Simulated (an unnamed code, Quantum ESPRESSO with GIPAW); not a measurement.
# Working through the 17O shielding tensor of ZrO2

A GIPAW calculation (PBEsol, plane-wave PAW, Quantum ESPRESSO with GIPAW in a patched development version; no macroscopic shape term) gives this shielding tensor, in ppm and Cartesian axes, for one O site of ZrO2 (atom 3; bound to Zr3; site symmetry 2mm):

```
   -158.26        0.00        0.00
      0.00      -98.49        0.00
      0.00        0.00     -262.76
```

The cell is the I4_1/amd form of a database entry, atoms relaxed, static and at 0 K.

**Task.** Find the isotropic shielding, the principal values, span and skew, and the reduced anisotropy and asymmetry.

1. The isotropic value is a third of the trace: (-158.26 − 98.49 − 262.76) / 3 = -173.2 ppm.

2. Line positions depend to first order on the symmetric part alone, (σ + σᵀ)/2, which here differs from the tensor by rounding at most. Less the isotropic value it is

```
     14.91        0.00        0.00
      0.00       74.68        0.00
      0.00        0.00      -89.59
```

3. For this traceless matrix D, let p = tr(D²)/6 = 2304 and q = det(D)/2 = -49878. With φ = arccos(q / p^(3/2)) / 3 = 38.93°, the eigenvalues are 2√p cos(φ + 120°·m): 74.7, 14.9 and -89.6. So σ11 = -262.8, σ22 = -158.3 and σ33 = -98.5 ppm.

4. Span Ω = σ33 − σ11 = 164.3 ppm. Skew κ = 3(σ_iso − σ22)/Ω = -0.27.

5. In the Haeberlen order, zz is the value farthest from σ_iso (-262.8), yy the nearest (-158.3). The reduced anisotropy is σ_zz − σ_iso = -89.6 ppm and η = (σ_yy − σ_xx)/(σ_zz − σ_iso) = 0.67.

6. From the shielding alone, a static powder pattern of a rigid site is 164.3 ppm wide, with its peak 59.8 ppm from the most shielded edge; the quadrupolar coupling of this nucleus reshapes it and can swamp it.

Wall times in the study that this comes from, which may hold more runs than are used here (PBEsol, ZrO2, 6 atoms, k-mesh 6×6×6, cutoff 55 Ry), all on 4 MPI ranks of Arm Neoverse V1, shared host:

| program | run | wall time |
| --- | --- | --- |
| Quantum ESPRESSO | SCF | 5.1 min |
| Quantum ESPRESSO's gipaw.x | NMR shieldings | 18 min |

Each time is that of one step. Some steps read the files of earlier runs, which need not all be listed here.

[Banner, clock, file and message-heading lines were taken out of the pw.x and gipaw.x logs.]

[Logs are printed without paths, hosts, clocks, repeated set-up lines and the standing remarks that a program may print on its own settings, such as how far it seeks lower states.]

[Hosts, paths, dates, database ids (printed as entryN), source tags and the programs' standing remarks are cut or masked in the printed files.]

[This study's Quantum ESPRESSO runs used a patched development version (8.0dev).]
